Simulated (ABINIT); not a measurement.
# A GW chain in ABINIT: P2Ru (Pnnm)

How does a plane-wave GW calculation on P2Ru (Pnnm) run from the first input to the gap?

Calculated with ABINIT 10.8.3; LDA and many-body steps on it, plane waves.

Report form: the programs' logs are mostly left out.

## Step 1: The starting structure

The structure is orthorhombic, space group Pnnm (No. 58). Conventional cell: a = 5.117 Å, b = 5.891 Å, c = 2.871 Å, α = 90.00°, β = 90.00°, γ = 90.00°. P has 1 P at 2.23 Å and 3 Ru at 2.35 to 2.37 Å nearest. Nearest to Ru lie 6 P at 2.35 to 2.37 Å. Farther neighbours are not listed.

The cell and positions come from the Crystallography Open Database and are kept as given unless a step says otherwise.

## Step 2: Ground state

This step: ABINIT 10.8.3; DFT, LDA, plane waves, norm-conserving pseudopotentials.

The ground-state density comes first.

Contents of run.abi:

```
acell 3*1.0 Angstrom
rprim 
  5.116900000000 0.000000000000 0.000000000000
  0.000000000000 5.891500000000 0.000000000000
  0.000000000000 0.000000000000 2.870900000000
ntypat 2
znucl 15 44
natom 6
typat 1 1 1 1 2 2
xred 
  0.161700000000 0.372700000000 0.000000000000
  0.838300000000 0.627300000000 0.000000000000
  0.661700000000 0.127300000000 0.500000000000
  0.338300000000 0.872700000000 0.500000000000
  0.000000000000 -0.000000000000 0.000000000000
  0.500000000000 0.500000000000 0.500000000000
pp_dirpath "pseudos"
pseudos "P.upf, Ru.upf"
ecut 40
ngkpt 4 4 8
nshiftk 1
shiftk 0 0 0
kptopt 1
chksymbreak 0
nband 33
occopt 1
tolvrs 1e-10
nstep 60
prtwf 0
optforces 0
optstress 0
indata_prefix "in"
outdata_prefix "out"
tmpdata_prefix "tmp"
```

Launch:

```sh
> OMP_NUM_THREADS=1 mpirun -n 8 abinit run.abi > log
```

Elapsed: 31 s, on 8 MPI ranks of AMD EPYC 9R45, shared host; peak memory 0.9 GiB.

Numbers from this step:

| Property | Result |
| --- | --- |
| total energy | -6265.1640 eV |
| gap | 0.4607 eV |
| k of the valence top | 0, 0.5, 0.5 |
| k of the conduction bottom | 0, 0, 0.25 |
| least direct gap | 0.9486 eV |

The gap is indirect, with the least direct gap 0.49 eV higher.

## Step 3: Bands along the symmetry lines

The cheap functional maps the bands first; the places of the edges decide which points the dearer methods must see.

Contents of run.abi:

```
acell 3*1.0 Angstrom
rprim 
  5.116900000000 0.000000000000 0.000000000000
  0.000000000000 5.891500000000 0.000000000000
  0.000000000000 0.000000000000 2.870900000000
ntypat 2
znucl 15 44
natom 6
typat 1 1 1 1 2 2
xred 
  0.161700000000 0.372700000000 0.000000000000
  0.838300000000 0.627300000000 0.000000000000
  0.661700000000 0.127300000000 0.500000000000
  0.338300000000 0.872700000000 0.500000000000
  0.000000000000 -0.000000000000 0.000000000000
  0.500000000000 0.500000000000 0.500000000000
pp_dirpath "pseudos"
pseudos "P.upf, Ru.upf"
ecut 40
iscf -2
irdden 1
kptopt 0
nkpt 100
kpt 
  0.00000000 0.00000000 0.00000000
  0.06250000 0.00000000 0.00000000
  0.12500000 0.00000000 0.00000000
  0.18750000 0.00000000 0.00000000
  0.25000000 0.00000000 0.00000000
  0.31250000 0.00000000 0.00000000
  0.37500000 0.00000000 0.00000000
  0.43750000 0.00000000 0.00000000
  0.50000000 0.00000000 0.00000000
  0.50000000 0.06250000 0.00000000
  0.50000000 0.12500000 0.00000000
  0.50000000 0.18750000 0.00000000
  0.50000000 0.25000000 0.00000000
  0.50000000 0.31250000 0.00000000
  0.50000000 0.37500000 0.00000000
  0.50000000 0.43750000 0.00000000
  0.50000000 0.50000000 0.00000000
  0.43750000 0.50000000 0.00000000
  0.37500000 0.50000000 0.00000000
  0.31250000 0.50000000 0.00000000
  0.25000000 0.50000000 0.00000000
  0.18750000 0.50000000 0.00000000
  0.12500000 0.50000000 0.00000000
  0.06250000 0.50000000 0.00000000
  0.00000000 0.50000000 0.00000000
  0.00000000 0.43750000 0.00000000
  0.00000000 0.37500000 0.00000000
  0.00000000 0.31250000 0.00000000
  0.00000000 0.25000000 0.00000000
  0.00000000 0.18750000 0.00000000
  0.00000000 0.12500000 0.00000000
  0.00000000 0.06250000 0.00000000
  0.00000000 0.00000000 0.00000000
  0.00000000 0.00000000 0.06250000
  0.00000000 0.00000000 0.12500000
  0.00000000 0.00000000 0.18750000
  0.00000000 0.00000000 0.25000000
  0.00000000 0.00000000 0.31250000
  0.00000000 0.00000000 0.37500000
  0.00000000 0.00000000 0.43750000
  0.00000000 0.00000000 0.50000000
  0.06250000 0.00000000 0.50000000
  0.12500000 0.00000000 0.50000000
  0.18750000 0.00000000 0.50000000
  0.25000000 0.00000000 0.50000000
  0.31250000 0.00000000 0.50000000
  0.37500000 0.00000000 0.50000000
  0.43750000 0.00000000 0.50000000
  0.50000000 0.00000000 0.50000000
  0.50000000 0.06250000 0.50000000
  0.50000000 0.12500000 0.50000000
  0.50000000 0.18750000 0.50000000
  0.50000000 0.25000000 0.50000000
  0.50000000 0.31250000 0.50000000
  0.50000000 0.37500000 0.50000000
  0.50000000 0.43750000 0.50000000
  0.50000000 0.50000000 0.50000000
  0.43750000 0.50000000 0.50000000
  0.37500000 0.50000000 0.50000000
  0.31250000 0.50000000 0.50000000
  0.25000000 0.50000000 0.50000000
  0.18750000 0.50000000 0.50000000
  0.12500000 0.50000000 0.50000000
  0.06250000 0.50000000 0.50000000
  0.00000000 0.50000000 0.50000000
  0.00000000 0.43750000 0.50000000
  0.00000000 0.37500000 0.50000000
  0.00000000 0.31250000 0.50000000
  0.00000000 0.25000000 0.50000000
  0.00000000 0.18750000 0.50000000
  0.00000000 0.12500000 0.50000000
  0.00000000 0.06250000 0.50000000
  0.00000000 0.00000000 0.50000000
  0.50000000 0.00000000 0.00000000
  0.50000000 0.00000000 0.06250000
  0.50000000 0.00000000 0.12500000
  0.50000000 0.00000000 0.18750000
  0.50000000 0.00000000 0.25000000
  0.50000000 0.00000000 0.31250000
  0.50000000 0.00000000 0.37500000
  0.50000000 0.00000000 0.43750000
  0.50000000 0.00000000 0.50000000
  0.00000000 0.50000000 0.00000000
  0.00000000 0.50000000 0.06250000
  0.00000000 0.50000000 0.12500000
  0.00000000 0.50000000 0.18750000
  0.00000000 0.50000000 0.25000000
  0.00000000 0.50000000 0.31250000
  0.00000000 0.50000000 0.37500000
  0.00000000 0.50000000 0.43750000
  0.00000000 0.50000000 0.50000000
  0.50000000 0.50000000 0.00000000
  0.50000000 0.50000000 0.06250000
  0.50000000 0.50000000 0.12500000
  0.50000000 0.50000000 0.18750000
  0.50000000 0.50000000 0.25000000
  0.50000000 0.50000000 0.31250000
  0.50000000 0.50000000 0.37500000
  0.50000000 0.50000000 0.43750000
  0.50000000 0.50000000 0.50000000
istwfk *1
nband 33
nbdbuf 2
tolwfr 1e-08
nstep 40
prtwf 0
prtvol 0
indata_prefix "in"
outdata_prefix "out"
tmpdata_prefix "tmp"
```

The job ended after 38 s (8 MPI ranks; peak memory 0.98 GiB).

This step gave:

| Item | Value |
| --- | --- |
| gap | 0.4607 eV |
| k of the valence top | 0, 0.5, 0.5 |
| k of the conduction bottom | 0, 0, 0.25 |
| least direct gap | 1.239 eV |

The gap is 0.461 eV, as in the run before at this level.

The electronic bands at the labelled points (eV, zero at the top of the highest filled band):

```
    point  band 23  band 24  band 25  band 26  band 27  band 28  band 29  band 30
        Γ    -1.21    -0.83    -0.53    -0.27     1.57     3.08     3.45     3.96
  halfway    -1.00    -0.87    -0.59    -0.35     2.28     3.11     3.62     4.32
        X    -1.05    -1.05    -0.51    -0.51     3.81     3.81     3.86     3.86
  halfway    -1.04    -1.04    -0.45    -0.45     3.24     3.24     3.96     3.96
        S    -0.50    -0.50    -0.40    -0.40     2.62     2.62     4.11     4.11
  halfway    -0.98    -0.98    -0.49    -0.49     2.92     2.92     3.20     3.20
        Y    -0.62    -0.62    -0.62    -0.62     2.77     2.77     3.07     3.07
  halfway    -1.13    -0.82    -0.59    -0.44     2.00     3.10     3.24     3.58
        Γ    -1.21    -0.83    -0.53    -0.27     1.57     3.08     3.45     3.96
  halfway    -1.37    -1.31    -1.06    -0.88     0.46     0.80     3.12     3.19
        Z    -1.08    -1.08    -0.90    -0.90     1.16     1.16     3.03     3.03
  halfway    -1.66    -1.66    -1.11    -1.11     1.68     1.68     3.06     3.06
        U    -2.07    -2.07    -1.24    -1.24     2.04     2.04     3.32     3.32
  halfway    -1.58    -1.58    -0.72    -0.72     1.84     1.84     2.93     2.93
        R    -1.53    -1.53    -0.29    -0.29     1.54     1.54     2.71     2.71
  halfway    -1.56    -1.56    -0.53    -0.53     1.43     1.43     2.66     2.66
        T    -1.95    -1.95     0.00     0.00     1.34     1.34     1.92     1.92
  halfway    -1.35    -1.35    -1.04    -1.04     1.26     1.26     2.63     2.63
        Z    -1.08    -1.08    -0.90    -0.90     1.16     1.16     3.03     3.03
jump to X    -1.05    -1.05    -0.51    -0.51     3.81     3.81     3.86     3.86
  halfway    -1.54    -1.54    -1.21    -1.21     1.86     1.86     2.91     2.91
        U    -2.07    -2.07    -1.24    -1.24     2.04     2.04     3.32     3.32
jump to Y    -0.62    -0.62    -0.62    -0.62     2.77     2.77     3.07     3.07
  halfway    -1.47    -1.47    -0.25    -0.25     1.11     1.11     3.36     3.36
        T    -1.95    -1.95     0.00     0.00     1.34     1.34     1.92     1.92
jump to S    -0.50    -0.50    -0.40    -0.40     2.62     2.62     4.11     4.11
```

## Step 4: Empty states on the mesh, 2×2×4 mesh, 99 bands

The sums over transitions need many empty states on a uniform mesh; this step solves for them.

Contents of run.abi:

```
acell 3*1.0 Angstrom
rprim 
  5.116900000000 0.000000000000 0.000000000000
  0.000000000000 5.891500000000 0.000000000000
  0.000000000000 0.000000000000 2.870900000000
ntypat 2
znucl 15 44
natom 6
typat 1 1 1 1 2 2
xred 
  0.161700000000 0.372700000000 0.000000000000
  0.838300000000 0.627300000000 0.000000000000
  0.661700000000 0.127300000000 0.500000000000
  0.338300000000 0.872700000000 0.500000000000
  0.000000000000 -0.000000000000 0.000000000000
  0.500000000000 0.500000000000 0.500000000000
pp_dirpath "pseudos"
pseudos "P.upf, Ru.upf"
ecut 40
ngkpt 2 2 4
nshiftk 1
shiftk 0 0 0
kptopt 1
chksymbreak 0
iscf -2
irdden 1
istwfk *1
nband 99
nbdbuf 8
tolwfr 1e-09
nstep 60
prtvol 0
indata_prefix "in"
outdata_prefix "out"
tmpdata_prefix "tmp"
```

It took 23 s on 8 MPI ranks; peak memory 0.78 GiB.

This step gave:

- gap: 0.4607 eV
- k of the valence top: 0, 0.5, 0.5
- k of the conduction bottom: 0, 0, 0.25
- least direct gap: 1.336 eV
- k points computed: 12
- lowest point of the top converged band, above the valence top: 36.36 eV

On this mesh the gap is 0.461 eV.

## Step 5: Screening, 2×2×4 mesh, 91 bands, screening to 108.8 eV

The RPA dielectric matrix is built and inverted for each q.

This step: RPA screening on LDA, plane waves, norm-conserving pseudopotentials.

Edit run.abi of step 4 so:

```diff
@@ -24,10 +24,11 @@
 chksymbreak 0
-iscf -2
-irdden 1
 istwfk *1
-nband 99
-nbdbuf 8
-tolwfr 1e-09
-nstep 60
-prtvol 0
+occopt 1
+irdwfk 1
+optdriver 3
+nband 91
+ecuteps 4
+inclvkb 2
+awtr 1
+symchi 1
 indata_prefix "in"
```

Wall time 25 s (8 MPI ranks); peak memory 4.7 GiB; 3.3 min of CPU time.

This step gave:

* ε∞ with local fields, on this mesh, along the program's q direction: 16.00
* the same without local fields: 16.87
* plasma frequency: 28.78 eV
* plane waves in the screening matrix: 211

Local fields lower ε∞ by 5 %. On a Γ-centred mesh this coarse the value itself is usually too large, while a short band sum pulls it down.

## Step 6: Self-energy, 2×2×4 mesh, 91 bands, screening to 108.8 eV

The self-energy is evaluated for the states that the input lists, and the levels follow from it, in one-shot runs by the linearised quasiparticle equation.

This step: G0W0 on LDA, plane waves, norm-conserving pseudopotentials.

Edit run.abi of step 5 so:

```diff
@@ -27,8 +27,19 @@
 irdwfk 1
-optdriver 3
+optdriver 4
 nband 91
+gwcalctyp 0
+ecutsigx 40
+symsigma 1
+nkptgw 3
+kptgw 
+  0.0000000000 0.5000000000 0.5000000000
+  0.0000000000 0.0000000000 0.2500000000
+  0.0000000000 0.0000000000 0.0000000000
+bdgw 
+  25 28
+  25 28
+  25 28
 ecuteps 4
-inclvkb 2
-awtr 1
-symchi 1
+irdscr 1
+ppmodel 1
 indata_prefix "in"
```

Elapsed: 5.2 s, on 8 MPI ranks; peak memory 2.1 GiB; 40 s of CPU time.

Numbers from this step:

* G0W0 gap on the points computed: 0.8560 eV
* starting gap on the mesh: 0.4607 eV
* k of the valence top: 0, 0, 0
* k of the conduction bottom: 0, 0, 0.25
* Z at the valence top: 0.77
* Z at the conduction bottom: 0.782
* least direct G0W0 gap on the computed points: 1.399 eV

The gap on the mesh goes from 0.46 eV to 0.86 eV, a correction of +0.40 eV.

Limits: finite bands, cutoff and mesh; no spin polarisation; d states lean on the start; no spin-orbit coupling; coarse k mesh. v1 is the top filled band, c1 the lowest empty one. Levels before and after the correction, in eV, zero at the valence-band top of each column:

```
           conduction bottom  valence top
Kohn-Sham               0.46         0.00
     G0W0               0.86         0.00
```

```
                   level  energy (eV)
Kohn-Sham  (0 0 0.25) v2       -1.059
Kohn-Sham  (0 0 0.25) v1       -0.882
Kohn-Sham  (0 0 0.25) c1        0.461
Kohn-Sham  (0 0 0.25) c2        0.804
Kohn-Sham           Γ v2       -0.531
Kohn-Sham           Γ v1       -0.266
Kohn-Sham           Γ c1        1.566
Kohn-Sham           Γ c2        3.077
     G0W0  (0 0 0.25) v2       -1.144
     G0W0  (0 0 0.25) v1       -1.181
     G0W0  (0 0 0.25) c1        0.856
     G0W0  (0 0 0.25) c2        0.937
     G0W0           Γ v2       -0.292
     G0W0           Γ v1        0.000
     G0W0           Γ c1        1.399
     G0W0           Γ c2        2.951
```

## Step 7: Where the time went

Times are wall times on 8 MPI ranks of AMD EPYC 9R45, shared host, good to a factor of about two.

```
                          step   time  share  memory (GiB)
                  ground state   31 s   25 %           0.9
bands along the symmetry lines   38 s   31 %          0.98
      empty states on the mesh   23 s   19 %          0.78
                     screening   25 s   20 %           4.7
                   self-energy  5.2 s    4 %           2.1
```

## Step 8: Results

```
LDA gap              : 0.46 eV, indirect
G0W0 gap on the mesh : 0.86 eV
GW settings          : 2×2×4 mesh, 91 bands, screening to 108.8 eV, Godby-Needs plasmon pole
known limits         : not at the basis limit; no spin polarisation; d states lean on the start; no spin-orbit coupling; coarse k mesh
```

In words: G0W0 moves the gap on the mesh from 0.46 eV to 0.86 eV (+0.40 eV), with Z of 0.77 and 0.78 at the edges. Local fields lower the RPA ε∞ on this mesh from 16.87 to 16.00; a Γ-centred mesh this coarse tends to raise both, most where the direct gap is narrow, while a short band sum lowers them. Only 3 of the mesh's irreducible points were corrected, so a valley elsewhere could overtake. Bands and cutoff are finite, so the gap is not at the basis limit. The miss can reach some tenths of an eV and take either sign; the mesh is an error of its own. In the G0W0 run levels were corrected at 3 k points alone, so a gap called «on the mesh» is the least over those, and an edge elsewhere would be missed. The 2×2×4 mesh is coarse for this cell, which bears on the long-range parts of exchange and screening. The runs have no spin polarisation. For a closed low-spin shell that is the natural state; where a d or f shell is open it is a constraint, and the gap is then not the crystal's own. With d states at the gap, one-shot GW leans hard on its start. The many-body steps are scalar-relativistic: spin-orbit coupling is not in them.

[Paths, hosts, dates, memory and timing lines, banners, echoed tables and standing remarks are left out of the program output.]

[Logs are printed without paths, hosts, clocks, repeated set-up lines and the standing remarks that a program may print on its own settings, such as how far it seeks lower states.]

[Runs of the session that timed out or met a known fault of the program may be left out.]

[Hosts, paths, dates, database ids (printed as entryN), source tags and the programs' standing remarks are cut or masked in the printed files.]

[G0W0 gaps are taken among the corrected bands and points alone; a level outside them can change the order at an edge.]

[Where the unnamed code stands beside ABINIT at settings called matched, ABINIT's density can come from a denser mesh and the files from another edition; pairs whose starting gaps differed by over 0.03 eV were left out, so agreement reads better than it is.]
